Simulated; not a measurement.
Consider Li2CrCl4 (C2/m).

```
Li Cr Cl
1.0
     2.60967    5.07721    2.68401
     2.60967   -5.07721    2.68401
     2.45786    0.00000   -2.89517
Li Cr Cl
2 1 4
Direct
  0.00000 0.50000 0.50000
  0.50000 0.00000 0.50000
  0.00000 0.00000 0.00000
  0.24177 0.24177 0.46426
  0.23677 0.76323 0.00000
  0.75823 0.75823 0.53574
  0.76323 0.23677 0.00000
```

The cell and positions are those that the Materials Project relaxed with its own functionals (PBE, PBE+U or r2SCAN), kept fixed. The program's search for lower electronic states was switched off, so nothing shows that the state found is the lowest. PAW set soft_2, made with PBE.

A constrained-RPA run (non-magnetic LDA; Cr t2g, bands v2 to c1, 2×2×4 mesh, medium accuracy) builds 3 functions on bands 0.64 eV wide, with 4.0 electrons in the window. The bare on-site interaction is 17.1 eV and the bare J 0.61 eV.

Estimate U, U′ and J.

On the Cr t2g shell, U = 2.43 eV (14 % of the bare value), U′ = 1.54 eV, J = 0.39 eV.

The parent state is non-magnetic and the interaction static (zero frequency); U depends on the window and the orbitals, so it belongs to this model alone. A model of the t2g bands alone assumes low spin; where the ion is high-spin, as for many Cr, Mn, Fe and Co compounds, the eg bands are needed too. Coarse meshes can leave U off its limit, most where the target bands are metallic.

Run time: 82 s on 4 threads of Arm Neoverse V2, shared host (SCF and constrained RPA, LDA, Li2CrCl4, 7 atoms, k-mesh 4×4×6, cutoff 420 eV, screening k-mesh 2×2×4).

[Paths, hosts, dates, memory and timing lines, banners, echoed tables and standing remarks are left out of the program output.]

[Logs are printed without paths, hosts, clocks, repeated set-up lines and the standing remarks that a program may print on its own settings, such as how far it seeks lower states.]

[Runs of the session that timed out or met a known fault of the program may be left out.]

[Hosts, paths, dates, database ids (printed as entryN), source tags and the programs' standing remarks are cut or masked in the printed files.]
